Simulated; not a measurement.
# Direct or indirect: RbCl (Fm-3m)

```xyz
2
Lattice="0.0000 3.2740 3.2740 3.2740 0.0000 3.2740 3.2740 3.2740 0.0000" Properties=species:S:1:pos:R:3 pbc="T T T"
Rb    0.0000    0.0000    0.0000
Cl    3.2740    3.2740    3.2740
```

Method: PBE, independent particles, without spin-orbit coupling, line width 0.1 eV (Gaussian). The band structure gives a fundamental gap of 5.05 eV. The spectrum of vertical transitions near the edge:

```json
{"E (eV)": "4.56", "Im ε, E ∥ xyz": "0.00"}
{"E (eV)": "4.68", "Im ε, E ∥ xyz": "0.00"}
{"E (eV)": "4.80", "Im ε, E ∥ xyz": "0.00"}
{"E (eV)": "4.92", "Im ε, E ∥ xyz": "0.00"}
{"E (eV)": "5.04", "Im ε, E ∥ xyz": "0.07"}
{"E (eV)": "5.16", "Im ε, E ∥ xyz": "0.21"}
{"E (eV)": "5.28", "Im ε, E ∥ xyz": "0.32"}
{"E (eV)": "5.40", "Im ε, E ∥ xyz": "0.39"}
{"E (eV)": "5.52", "Im ε, E ∥ xyz": "0.45"}
{"E (eV)": "5.64", "Im ε, E ∥ xyz": "0.50"}
{"E (eV)": "5.76", "Im ε, E ∥ xyz": "0.55"}
{"E (eV)": "5.88", "Im ε, E ∥ xyz": "0.59"}
{"E (eV)": "6.00", "Im ε, E ∥ xyz": "0.63"}
{"E (eV)": "6.12", "Im ε, E ∥ xyz": "0.68"}
{"E (eV)": "6.24", "Im ε, E ∥ xyz": "0.77"}
```

**Question.** Is the gap direct or indirect, and about where do vertical transitions set in?

**Answer.** Direct: the band path has its least direct gap at the fundamental one, 5.05 eV, and the curves rise from there. Lines are broadened by 0.1 eV, which spreads the edge.

Measured cost of the runs behind these results (PBE, RbCl, 2 atoms, k-mesh 6×6×6, cutoff 420 eV), all on 4 threads of Intel Xeon Platinum 8488C (Sapphire Rapids), shared host:

| run | dense mesh | wall time |
| --- | --- | --- |
| SCF and bands | – | 0.58 s |
| SCF and optical response | 8×8×8 | 3.4 s |

[Logs are printed without paths, hosts, clocks, repeated set-up lines and the standing remarks that a program may print on its own settings, such as how far it seeks lower states.]
